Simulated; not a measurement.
# V_Ca (+1) in a 54-atom cell of CaO (Fm-3m)

Wanted: the geometry of V_Ca at charge +1 in CaO (Fm-3m), and the states that it brings. We take a cell of 54 host atoms with 1 Ca taken out.

Method: plane-wave PAW DFT, r2SCAN; relaxation and single points of a defect supercell at fixed charge in a uniform background.

In doubt: warnings of the run leave room for a lower electronic state, so energies may not be the lowest and differences between runs may mislead.

## Step 1: The starting structure

The cell holds 53 atoms: 26 Ca and 27 O. Its edges and angles: a = 10.478 Å, b = 10.478 Å, c = 10.478 Å, α = 60.0°, β = 60.0°, γ = 60.0°. It derives from CaO (space group Fm-3m). Nearest the centre at fractional (0.667, 0.667, 0.333): O28 at 2.47 Å, O32 at 2.47 Å, O44 at 2.47 Å, O34 at 2.47 Å, O46 at 2.47 Å, O50 at 2.47 Å, Ca33 at 3.49 Å, Ca35 at 3.49 Å. The cell carries charge +1.

Known beforehand: the electronic dielectric constant, 3.85, and the static one, 16.67, computed on the host (DFPT, PBEsol, on the r2SCAN cell), and a cell off the functional's own equilibrium shifts the ionic part.

The relaxed host is scaled by +3.0 % along all axes; the dielectric constants are those of the unstrained host.

The cell's shortest repeat is 10.5 Å.

The total moment is held at 1 μB.

## Step 2: Relaxation, r2SCAN

Random displacements of about 0.05 Å break the site symmetry at the start, so that the relaxation can reach a distorted minimum if there is one. Forces are taken at one point at (¼, ¼, ¼). The cell holds 1 electron fewer than the neutral one, with a uniform background that keeps it neutral on the whole. The electron count is odd, so at least one spin is unpaired; this run locks the moment at 1 μB.

A first try with fixed occupations did not converge (131 cycles in all, 5.6 min). This run has a Fermi–Dirac width of 0.01 eV.

Contents of qp1_M1.relax_smeared/input.yaml:

```yaml
crystal:
  lattice:
    - [0.0, 7.40886948, 7.40886948]
    - [7.40886948, 0.0, 7.40886948]
    - [7.40886948, 7.40886948, 0.0]
  atoms:
    - { symbol: Ca, position: [0.0, 0.0, 0.0] }
    - { symbol: O, position: [0.16666667, 0.16666667, 0.16666667] }
    - { symbol: Ca, position: [0.0, 0.0, 0.33333333] }
    - { symbol: O, position: [0.16666667, 0.16666667, 0.5] }
    - { symbol: Ca, position: [0.0, 0.0, 0.66666667] }
    - { symbol: O, position: [0.16666667, 0.16666667, 0.83333333] }
    - { symbol: Ca, position: [0.0, 0.33333333, 0.0] }
    - { symbol: O, position: [0.16666667, 0.5, 0.16666667] }
    - { symbol: Ca, position: [0.0, 0.33333333, 0.33333333] }
    - { symbol: O, position: [0.16666667, 0.5, 0.5] }
    - { symbol: Ca, position: [0.0, 0.33333333, 0.66666667] }
    - { symbol: O, position: [0.16666667, 0.5, 0.83333333] }
    - { symbol: Ca, position: [0.0, 0.66666667, 0.0] }
    - { symbol: O, position: [0.16666667, 0.83333333, 0.16666667] }
    - { symbol: Ca, position: [0.0, 0.66666667, 0.33333333] }
    - { symbol: O, position: [0.16666667, 0.83333333, 0.5] }
    - { symbol: Ca, position: [0.0, 0.66666667, 0.66666667] }
    - { symbol: O, position: [0.16666667, 0.83333333, 0.83333333] }
    - { symbol: Ca, position: [0.33333333, 0.0, 0.0] }
    - { symbol: O, position: [0.5, 0.16666667, 0.16666667] }
    - { symbol: Ca, position: [0.33333333, 0.0, 0.33333333] }
    - { symbol: O, position: [0.5, 0.16666667, 0.5] }
    - { symbol: Ca, position: [0.33333333, 0.0, 0.66666667] }
    - { symbol: O, position: [0.5, 0.16666667, 0.83333333] }
    - { symbol: Ca, position: [0.33333333, 0.33333333, 0.0] }
    - { symbol: O, position: [0.5, 0.5, 0.16666667] }
    - { symbol: Ca, position: [0.33333333, 0.33333333, 0.33333333] }
    - { symbol: O, position: [0.5, 0.5, 0.5] }
    - { symbol: Ca, position: [0.33333333, 0.33333333, 0.66666667] }
    - { symbol: O, position: [0.5, 0.5, 0.83333333] }
    - { symbol: Ca, position: [0.33333333, 0.66666667, 0.0] }
    - { symbol: O, position: [0.5, 0.83333333, 0.16666667] }
    - { symbol: Ca, position: [0.33333333, 0.66666667, 0.33333333] }
    - { symbol: O, position: [0.5, 0.83333333, 0.5] }
    - { symbol: Ca, position: [0.33333333, 0.66666667, 0.66666667] }
    - { symbol: O, position: [0.5, 0.83333333, 0.83333333] }
    - { symbol: Ca, position: [0.66666667, 0.0, 0.0] }
    - { symbol: O, position: [0.83333333, 0.16666667, 0.16666667] }
    - { symbol: Ca, position: [0.66666667, 0.0, 0.33333333] }
    - { symbol: O, position: [0.83333333, 0.16666667, 0.5] }
    - { symbol: Ca, position: [0.66666667, 0.0, 0.66666667] }
    - { symbol: O, position: [0.83333333, 0.16666667, 0.83333333] }
    - { symbol: Ca, position: [0.66666667, 0.33333333, 0.0] }
    - { symbol: O, position: [0.83333333, 0.5, 0.16666667] }
    - { symbol: Ca, position: [0.66666667, 0.33333333, 0.33333333] }
    - { symbol: O, position: [0.83333333, 0.5, 0.5] }
    - { symbol: Ca, position: [0.66666667, 0.33333333, 0.66666667] }
    - { symbol: O, position: [0.83333333, 0.5, 0.83333333] }
    - { symbol: Ca, position: [0.66666667, 0.66666667, 0.0] }
    - { symbol: O, position: [0.83333333, 0.83333333, 0.16666667] }
    - { symbol: O, position: [0.83333333, 0.83333333, 0.5] }
    - { symbol: Ca, position: [0.66666667, 0.66666667, 0.66666667] }
    - { symbol: O, position: [0.83333333, 0.83333333, 0.83333333] }
  host:
    repeats: [3, 3, 3]
    atoms:
      - { symbol: Ca, position: [0.0, 0.0, 0.0] }
      - { symbol: O, position: [0.5, 0.5, 0.5] }
total_charge: 1
basis:
  ecutwfc: 500
  xc_grid: 2
hamiltonian:
  xc: r2scan
  pseudopotentials: { kind: paw, paw: { folder: soft_1 } }
kpoints:
  mp_grid: { grid: [1, 1, 1], shift: [0.25, 0.25, 0.25] }
magnetization:
  spin_polarized: true
  initial_magnetization: 1
  spin_locking: { lock_magnetization: hard }
scf:
  occupations: { method: fermi_dirac, width: 0.01 }
  max_iter: 60
output:
  forces: true
  charged_corrections:
    epsilon: 3.85
    static_epsilon: 16.67
    defect_position: [0.666667, 0.666667, 0.333333]
relax:
  f_tol: 0.02
  max_steps: 80
  random_displacement: { amplitude: 0.05, seed: 8171 }
checkpoint:
  write: "../qp1_M1.relax_smeared.run"
  compress: false
  write_wavefunctions: true
  write_every: 100000
```

Run with:

```
$ dft run input.yaml --threads 4 --pin off --max-ram 15073MiB --backend cpu --events-out ev --progress --plain --runs-dir out
```

Numbers of over 12 decimals in the logs are rounded to 6 here.

Output:

```text
[... repeated set-up lines and file paths are left out, and long positions are rounded to six places ...]
Warning: This run holds its total moment fixed (magnetization.spin_locking.lock_magnetization: hard) and mixes its density by anderson or broyden (scf.mixing.algorithm, typed or taken by auto). [...]
Engine: dft, aarch64-unknown-linux-gnu
Pseudopotentials: kind: paw
Pseudopotential: Ca, paw, valence charge 10, recommended cutoff 500 eV (meta_gga), soft_1/Ca.paw
Pseudopotential: O, paw, valence charge 6, recommended cutoff 500 eV (meta_gga), soft_1/O.paw
Functional definition: r2SCAN
  parameter k0 = 0.174
  parameter k1 = 0.065
  parameter a1 = 4.9479
  exchange = r2scan_x(k0 = k0, k1 = k1, a1 = a1)
  correlation = r2scan_c
Crystal: 53 atoms, lattice volume = 813.366 Å³
Basis set: ecut = 500 eV, 20539 PW (Γ), exchange–correlation on 160×160×160 points (8 copies of the dense FFT grid, shifted against one another)
Bands: 264, of which v1, the nominal top of the filled ones, is band 211 counted from 1 (210 counted from 0)
Symmetry: 1 space group operations
k-points: 1
Non-local potential: Ca, projectors of the file, l = 0: 3, l = 1: 2, l = 2: 2
Non-local potential: O, projectors of the file, l = 0: 2, l = 1: 2, l = 2: 1
PAW form: soft (Blöchl's): semilocal exchange-correlation on the pseudo side does not see the compensation charge
PAW frozen core: Ca, regenerated for the run's functional (the file was generated under x = pbe(κ = 0.804, μ = 0.219515), c = pbe(β = 0.066725))
PAW frozen core: O, regenerated for the run's functional (the file was generated under x = pbe(κ = 0.804, μ = 0.219515), c = pbe(β = 0.066725))
PAW one-centre angular grid: Ca, 302 points (default); XC on 160 Gauss nodes
PAW one-centre angular grid: O, 302 points (default); XC on 160 Gauss nodes
Initial density: superposition of atomic densities (chi_scale 0.1, normalization cell, long waves kept (reshape's long-wave potential 0.29 eV rms))
Starting moments: Σ|m| = 1 μB on 53 of 53 sites
Initial wavefunctions: pseudopotential atomic-orbital guess
Functional: x = r2scan, c = r2scan; τ floored in thin density (d = 2e-4 eV/Å³)
SCF iter   1: F=—  HF=-62823.703817 eV  |F-HF|=—  |Δ(HF+E_count)|=         —  Δρ=5.08e-2 (↑4.68e-2 ↓5.08e-2)  dr2=8.40e1  dr2_τ=4.30e-1  dr2_m=1.93e-1  M=1.000 μB ∫|m|=1.089 μB  β_m=1.20  ethr=3.10e-3  ⟨swp⟩=7.0  Hψ=2202  notcnv=0  defer=84
preconditioner: auto → Resta (q_TF=auto, 2.445 Å⁻¹)  ε∞=3.1  [insulator: Δε(μ)=0.092 eV  Ē_g=17.387 eV  σ=0.010 eV  W_gap=0.98  n_scr=180 (ndim 8)  ℏωp=25.0 eV  f_vac=0.003  D(μ)=2.42/eV (n_scr^D=0)  ε∞_Penn≈3.1]
spin=Collinear: Resta preconditioning applied to the charge; magnetization (m = ρ↑ − ρ↓) channel mixes plain (no charge-response kernel on spin).
SCF iter   2: F=—  HF=-62812.661487 eV  |F-HF|=—  |Δ(HF+E_count)|=    1.10e1  Δρ=2.85e-2 (↑2.44e-2 ↓2.85e-2)  dr2=2.81e1  dr2_τ=4.89e-1  dr2_m=2.82e-1  M=1.000 μB ∫|m|=1.478 μB  β_m=1.20  ethr=3.10e-3  ⟨swp⟩=3.5  Hψ=1266  notcnv=0  defer=90  κ⁻¹=1.0e0(r=1)
SCF iter   3: F=—  HF=-62812.139027 eV  |F-HF|=—  |Δ(HF+E_count)|=   5.22e-1  Δρ=2.18e-2 (↑1.98e-2 ↓2.18e-2)  dr2=1.76e1  dr2_τ=3.00e-1  dr2_m=8.59e-2  M=1.000 μB ∫|m|=1.332 μB  β_m=1.20  ethr=3.10e-3  ⟨swp⟩=2.0  Hψ=838  notcnv=0  defer=90  κ⁻¹=3.1e-1(r=2)
SCF iter   4: F=—  HF=-62811.708432 eV  |F-HF|=—  |Δ(HF+E_count)|=   4.31e-1  Δρ=1.90e-2 (↑1.71e-2 ↓1.90e-2)  dr2=1.39e1  dr2_τ=1.47e-1  dr2_m=1.49e-1  M=1.000 μB ∫|m|=1.855 μB  β_m=1.20  ethr=3.10e-3  ⟨swp⟩=2.0  Hψ=615  notcnv=0  defer=90  κ⁻¹=1.4e-1(r=3)
SCF iter   5: F=—  HF=-62811.460923 eV  |F-HF|=—  |Δ(HF+E_count)|=   2.48e-1  Δρ=1.60e-2 (↑1.39e-2 ↓1.60e-2)  dr2=6.90e0  dr2_τ=8.86e-2  dr2_m=4.75e-1  M=1.000 μB ∫|m|=2.584 μB  β_m=1.20  ethr=3.10e-3  ⟨swp⟩=2.0  Hψ=610  notcnv=0  defer=90  κ⁻¹=3.4e-2(r=4)
SCF iter   6: F=—  HF=-62811.602440 eV  |F-HF|=—  |Δ(HF+E_count)|=   1.42e-1  Δρ=1.24e-2 (↑1.01e-2 ↓1.24e-2)  dr2=4.14e0  dr2_τ=4.73e-2  dr2_m=2.16e-1  M=1.000 μB ∫|m|=2.795 μB  β_m=1.20  ethr=1.64e-3  ⟨swp⟩=2.0  Hψ=667  notcnv=0  defer=90  κ⁻¹=1.2e-2(r=5)
SCF iter   7: F=—  HF=-62811.922499 eV  |F-HF|=—  |Δ(HF+E_count)|=   3.20e-1  Δρ=1.30e-2 (↑6.28e-3 ↓1.30e-2)  dr2=3.60e0  dr2_τ=3.43e-2  dr2_m=1.82e-1  M=1.000 μB ∫|m|=3.010 μB  β_m=1.20  ethr=9.84e-4  ⟨swp⟩=2.5  Hψ=757  notcnv=0  defer=90  κ⁻¹=2.4e-3(r=6)
SCF iter   8: F=—  HF=-62812.066466 eV  |F-HF|=—  |Δ(HF+E_count)|=   1.44e-1  Δρ=1.07e-2 (↑1.07e-2 ↓9.10e-3)  dr2=3.05e0  dr2_τ=4.68e-2  dr2_m=1.95e-1  M=1.000 μB ∫|m|=2.902 μB  β_m=1.20  ethr=8.56e-4  ⟨swp⟩=2.0  Hψ=837  notcnv=0  defer=90  κ⁻¹=2.0e-3(r=7)
SCF iter   9: F=—  HF=-62812.260604 eV  |F-HF|=—  |Δ(HF+E_count)|=   1.94e-1  Δρ=1.54e-2 (↑1.54e-2 ↓9.15e-3)  dr2=6.06e0  dr2_τ=6.07e-2  dr2_m=3.00e-1  M=1.000 μB ∫|m|=2.900 μB  β_m=1.20  ethr=7.24e-4  ⟨swp⟩=3.0  Hψ=653  notcnv=0  defer=90  κ⁻¹=1.7e-3(r=8)
SCF iter  10: F=—  HF=-62812.335152 eV  |F-HF|=—  |Δ(HF+E_count)|=   7.45e-2  Δρ=1.41e-2 (↑1.41e-2 ↓9.87e-3)  dr2=5.47e0  dr2_τ=5.39e-2  dr2_m=3.06e-1  M=1.000 μB ∫|m|=3.191 μB  β_m=1.20  ethr=7.24e-4  ⟨swp⟩=2.0  Hψ=836  notcnv=0  defer=90  κ⁻¹=9.3e-4(r=8)
SCF iter  11: F=—  HF=-62812.324495 eV  |F-HF|=—  |Δ(HF+E_count)|=   1.07e-2  Δρ=1.27e-2 (↑1.27e-2 ↓9.75e-3)  dr2=5.14e0  dr2_τ=4.63e-2  dr2_m=2.11e-1  M=1.000 μB ∫|m|=3.270 μB  β_m=1.20  ethr=7.24e-4  ⟨swp⟩=2.0  Hψ=626  notcnv=0  defer=90  κ⁻¹=1.4e-3(r=8)
SCF iter  12: F=—  HF=-62812.253249 eV  |F-HF|=—  |Δ(HF+E_count)|=   7.12e-2  Δρ=1.03e-2 (↑9.31e-3 ↓1.03e-2)  dr2=4.29e0  dr2_τ=3.35e-2  dr2_m=1.04e-1  M=1.000 μB ∫|m|=3.298 μB  β_m=1.20  ethr=7.24e-4  ⟨swp⟩=3.0  Hψ=651  notcnv=0  defer=90  κ⁻¹=8.0e-4(r=8)
SCF iter  13: F=—  HF=-62813.183639 eV  |F-HF|=—  |Δ(HF+E_count)|=   9.30e-1  Δρ=3.61e-2 (↑1.01e-2 ↓3.61e-2)  dr2=2.93e1  dr2_τ=3.03e-1  dr2_m=1.75e0  M=1.000 μB ∫|m|=3.240 μB  β_m=1.20  ethr=7.24e-4  ⟨swp⟩=2.5  Hψ=842  notcnv=0  defer=90  κ⁻¹=2.1e-4(r=8)
SCF iter  14: F=—  HF=-62812.454609 eV  |F-HF|=—  |Δ(HF+E_count)|=   7.29e-1  Δρ=2.61e-2 (↑5.93e-3 ↓2.61e-2)  dr2=1.19e1  dr2_τ=1.56e-1  dr2_m=1.09e0  M=1.000 μB ∫|m|=3.345 μB  β_m=1.20  ethr=7.24e-4  ⟨swp⟩=2.5  Hψ=703  notcnv=0  defer=90  κ⁻¹=1.8e-4(r=8)
SCF iter  15: F=—  HF=-62812.920786 eV  |F-HF|=—  |Δ(HF+E_count)|=   4.66e-1  Δρ=3.13e-2 (↑6.09e-3 ↓3.13e-2)  dr2=1.98e1  dr2_τ=2.17e-1  dr2_m=1.41e0  M=1.000 μB ∫|m|=3.590 μB  β_m=1.20  ethr=7.24e-4  ⟨swp⟩=3.0  Hψ=812  notcnv=0  defer=90  κ⁻¹=1.8e-4(r=8)
[...]
SCF iter   6: F=—  HF=-62813.517903 eV  |F-HF|=—  |Δ(HF+E_count)|=   1.42e-3  Δρ=2.46e-5 (↑2.19e-5 ↓2.46e-5)  dr2=1.12e-5  dr2_τ=3.58e-7  dr2_m=8.64e-7  M=1.000 μB ∫|m|=2.521 μB  β_m=1.20  ethr=1.84e-8  ⟨swp⟩=2.0  Hψ=804  notcnv=0  defer=90  κ⁻¹=6.6e-4(r=5)
SCF iter   7: F=—  HF=-62813.517903 eV  |F-HF|=—  |Δ(HF+E_count)|=   3.64e-7  Δρ=1.87e-5 (↑1.36e-5 ↓1.87e-5)  dr2=6.12e-6  dr2_τ=1.40e-7  dr2_m=3.31e-7  M=1.000 μB ∫|m|=2.521 μB  β_m=1.20  ethr=2.65e-9  ⟨swp⟩=2.0  Hψ=630  notcnv=0  defer=90  κ⁻¹=9.3e-5(r=6)
SCF iter   8: F=—  HF=-62813.517903 eV  |F-HF|=—  |Δ(HF+E_count)|=   9.56e-8  Δρ=1.58e-5 (↑8.63e-6 ↓1.58e-5)  dr2=3.77e-6  dr2_τ=8.36e-8  dr2_m=4.43e-7  M=1.000 μB ∫|m|=2.521 μB  β_m=1.20  ethr=1.45e-9  ⟨swp⟩=2.0  Hψ=586  notcnv=0  defer=90  κ⁻¹=4.5e-5(r=7)
SCF iter   9: F=—  HF=-62813.517903 eV  |F-HF|=—  |Δ(HF+E_count)|=   6.82e-9  Δρ=5.38e-6 (↑5.38e-6 ↓5.23e-6)  dr2=5.71e-7  dr2_τ=1.70e-8  dr2_m=2.79e-8  M=1.000 μB ∫|m|=2.521 μB  β_m=1.20  ethr=8.95e-10  ⟨swp⟩=1.5  Hψ=532  notcnv=0  defer=90  κ⁻¹=2.6e-5(r=8)
SCF iter  10: F=—  HF=-62813.517904 eV  |F-HF|=—  |Δ(HF+E_count)|=   8.91e-8  Δρ=4.18e-6 (↑2.84e-6 ↓4.18e-6)  dr2=2.63e-7  dr2_τ=7.29e-9  dr2_m=2.37e-8  M=1.000 μB ∫|m|=2.521 μB  β_m=1.20  ethr=1.36e-10  ⟨swp⟩=2.0  Hψ=651  notcnv=0  defer=90  κ⁻¹=1.4e-4(r=8)
SCF iter  11: F=—  HF=-62813.517904 eV  |F-HF|=—  |Δ(HF+E_count)|=   5.52e-8  Δρ=1.96e-6 (↑1.79e-6 ↓1.96e-6)  dr2=6.29e-8  dr2_τ=1.70e-9  dr2_m=4.23e-9  M=1.000 μB ∫|m|=2.521 μB  β_m=1.20  ethr=2.38e-11  ⟨swp⟩=2.0  Hψ=1556  notcnv=0  κ⁻¹=4.1e-5(r=8)
SCF iter  12: F=-62813.517904 eV  HF=-62813.517904 eV  |F-HF|=1.03e-8  |Δ(HF+E_count)|=   1.48e-8  Δρ=1.40e-6 (↑1.40e-6 ↓1.27e-6)  dr2=2.96e-8  dr2_τ=7.36e-10  dr2_m=1.17e-9  M=1.000 μB ∫|m|=2.521 μB  ethr=1.49e-11  ⟨swp⟩=2.5  Hψ=958  notcnv=0
SCF 7 converged in 12 iterations: F = -62813.517904 eV  dr2 = 2.96e-8
relax step   7: F+E_penalty+E_count = -62813.51790367 eV  Δ(F+E_penalty+E_count) = -1.641e-3 eV  max|allowed force component| = 7.062e-3 eV/Å  Δτ_max = 0.0064 Å  (12 SCF iters, accepted)
NSCF: frozen V_eff on 1 k-points
the band table was solved once a step of the walk had ended and its energy, with any forces and stress, was formed, with the checks that follow a solve (2233 applications of the Hamiltonian). They found nothing against the state; [...]
iter 1 solved again at ethr=7.10e-12 eV; its pass at ethr=3.10e-3 eV (dr2=2.99e-8 eV) is discarded
SCF iter   1: F=—  HF=-62813.517904 eV  |F-HF|=—  |Δ(HF+E_count)|=         —  Δρ=1.40e-6 (↑1.40e-6 ↓1.27e-6)  dr2=2.96e-8  dr2_τ=7.37e-10  dr2_m=1.17e-9  M=1.000 μB ∫|m|=2.521 μB  β_m=1.20  ethr=7.10e-12  ⟨swp⟩=1.0  Hψ=1468  notcnv=0
SCF iter   2: F=-62813.517904 eV  HF=-62813.517904 eV  |F-HF|=1.01e-8  |Δ(HF+E_count)|=   6.66e-9  Δρ=1.09e-6 (↑1.09e-6 ↓9.57e-7)  dr2=1.66e-8  dr2_τ=4.18e-10  dr2_m=5.17e-10  M=1.000 μB ∫|m|=2.521 μB  ethr=7.03e-12  ⟨swp⟩=2.0  Hψ=939  notcnv=0
SCF 8 converged in 2 iterations: F = -62813.517904 eV  dr2 = 1.66e-8
NSCF: frozen V_eff on 1 k-points
the band table was solved once a step of the walk had ended and its energy, with any forces and stress, was formed, with the checks that follow a solve (1769 applications of the Hamiltonian). They found nothing against the state; [...]
SCF converged after 2 iterations
Stability not checked: this state was not tested for a lower state beside it, because the mixer in use, unlike msr1, does not test its closes by its own steps (another_mixer; see scf.mixing.algorithm and scf.lower_state_search)
Magnetization: 1.0000 μB (211.0000 up, 210.0000 down)
Absolute magnetization: 2.5288 μB (∫|ρ↑−ρ↓|, with the PAW one-centre terms)
Spin contamination: 0.7038 ħ² per cell (⟨S²⟩ above its minimum at these occupations)
Per-site moments (μB) at R_I (Å): [(-0.00205179, 0.942035), (0.086217, 1.018143), (-0.00118521, 1.018143), [... 50 left out ...]
Free energy (F): -62813.517904 eV
Harris-Foulkes:  -62813.517904 eV  (|F-HF|=1.01e-8)
Internal energy: -62813.517171 eV  (E = F + TS)
E sigma→0 (E₀):  -62813.517537 eV
Entropy (-TS):   -0.000733 eV (-0.014 meV/atom)
Fermi energy:    5.970589 (↑ 5.963987, ↓ 5.981825) eV
--- Per-component energies (eV) ---
  E_band       = -3563.426200
  E_kinetic    = 11165.231720
  E_local      = -25810.963114  (includes V_loc(G=0)·N_el)
  E_nonlocal   = 3716.061416
  E_hartree    = 8686.392280
  E_xc         = -5238.930698
  E_vxc        = -7466.950800  (∫ρ·V_xc dr)
  E_paw        = -27081.548843  (= ΣΔE_a)
  E_vpaw       = -3004.771011  (= ΣTr[D̂ρ^β])
  E_aug_tail   = 0.006650  (compensation charges beyond the density's cutoff)
  E_vtau       = 465.174820  (kinetic-family band-sum trace: ∫τ·v_τ [+ j·A + Jᵃ·Aᵃ] dr)
  E_ewald      = -28243.166866
  E_core_change = -6.599714  (= ΣΔE_core)
  E_smearing   = -0.000733  (= −TS)
  E_closure    = 0.000000  (closes the sum)
  E_deformation_potential = 17.146407  (in the stress; not in F)
  Σ components = -62813.517904   (vs F -62813.517904, Δ=0.00e0)
--- Forces (eV/Å), atoms counted from 1 ---
  atom   1  Ca     0.00009890    -0.00160370     0.00409772
  atom   2  O      0.00059002     0.00184186     0.00026120
  [... 25 atoms left out ...]
  atom  28  O      0.00145947     0.00199664     0.00200688
  [... 3 atoms left out ...]
  atom  32  O     -0.00100494     0.00058203     0.00048720
  atom  33  Ca     0.00169318     0.00380787    -0.00062608
  atom  34  O     -0.00390107     0.00175368    -0.00300999
  [... 9 atoms left out ...]
  atom  44  O      0.00357001    -0.00084363    -0.00015173
  atom  45  Ca     0.00107004     0.00261105     0.00000036
  atom  46  O      0.00272972    -0.00119738    -0.00011028
  atom  47  Ca    -0.00311555    -0.00378058    -0.00131678
  [... 1 atom left out ...]
  atom  49  Ca    -0.00177274     0.00101829     0.00426611
  atom  50  O     -0.00073199     0.00050511    -0.00322291
  [... 3 atoms left out ...]
  max |Σ_I F_I| component: 2.48e-2 eV/Å
--- Charged-cell corrections in eV (Makov–Payne, q = +1.000 e, ε = 16.670) ---
  F (periodic)     = -62813.517904  (uncorrected; the corrections below are reported, never added to it)
  E_corr1          = +0.133638  (monopole, q²α_M/2εL)
  F Makov-Payne    = -62813.384265  (F + E_corr1; no measured alignment; for a localised charge, not one spread in a band: unchecked)
  no potential alignment in this run, which stands beside a crystal: run the host's input off dft write-host-input, and read the two finished runs by dft place-levels (neither reads a slab, a wire or a sheet, whose cell leaves a vacuum)
--- Band table (eV) ---
  k-point 0 ↑: bands = ["-33.3137", "-33.2970", "-33.2872", "-33.2785", [... 256 left out ...] "13.9091", "14.0179", "14.0299", "14.0420"]
  k-point 0 ↓: bands = ["-33.3151", "-33.2976", "-33.2893", "-33.2819", [... 256 left out ...] "13.9198", "14.0295", "14.0398", "14.0520"]
--- Relaxed structure (7 steps of the walk, 6 accepted, 0 SCFs on fresh bases) ---
  F+E_penalty+E_count = -62813.51790367 eV   max|allowed force component| = 7.062e-3 eV/Å
  atoms:
    - { symbol: Ca, position: [0.000729, 0.002475, -0.001083] }
    - { symbol: O, position: [0.166732, 0.166166, 0.166101] }
    [... 25 atoms left out ...]
    - { symbol: O, position: [0.486109, 0.485312, 0.514690] }
    [... 3 atoms left out ...]
    - { symbol: O, position: [0.485455, 0.847809, 0.151955] }
    - { symbol: Ca, position: [0.336007, 0.667047, 0.332806] }
    - { symbol: O, position: [0.485164, 0.846572, 0.514829] }
    [... 9 atoms left out ...]
    - { symbol: O, position: [0.848373, 0.485229, 0.152538] }
    - { symbol: Ca, position: [0.667031, 0.335641, 0.333415] }
    - { symbol: O, position: [0.848590, 0.484148, 0.514882] }
    - { symbol: Ca, position: [0.668586, 0.337186, 0.662322] }
    [... 1 atom left out ...]
    - { symbol: Ca, position: [0.666381, 0.667012, 0.002562] }
    - { symbol: O, position: [0.848499, 0.846482, 0.151564] }
    [... 3 atoms left out ...]
```

Wall time 11 min (4 threads of Arm Neoverse V2, shared host); peak memory 3.6 GiB; 42 min of CPU time.

(Part 1 of 2 ends here.)

[Logs are printed without paths, hosts, clocks, repeated set-up lines and the standing remarks that a program may print on its own settings, such as how far it seeks lower states.]

[Hosts, paths, dates, database ids (printed as entryN), source tags and the programs' standing remarks are cut or masked in the printed files.]

[A defect's name tells the site on which it was built; relaxed atoms can leave that site.]

[For some hosts the program warned that the k-mesh of the response run may be too coarse for force constants and the static dielectric constant; such warnings are not shown here.]
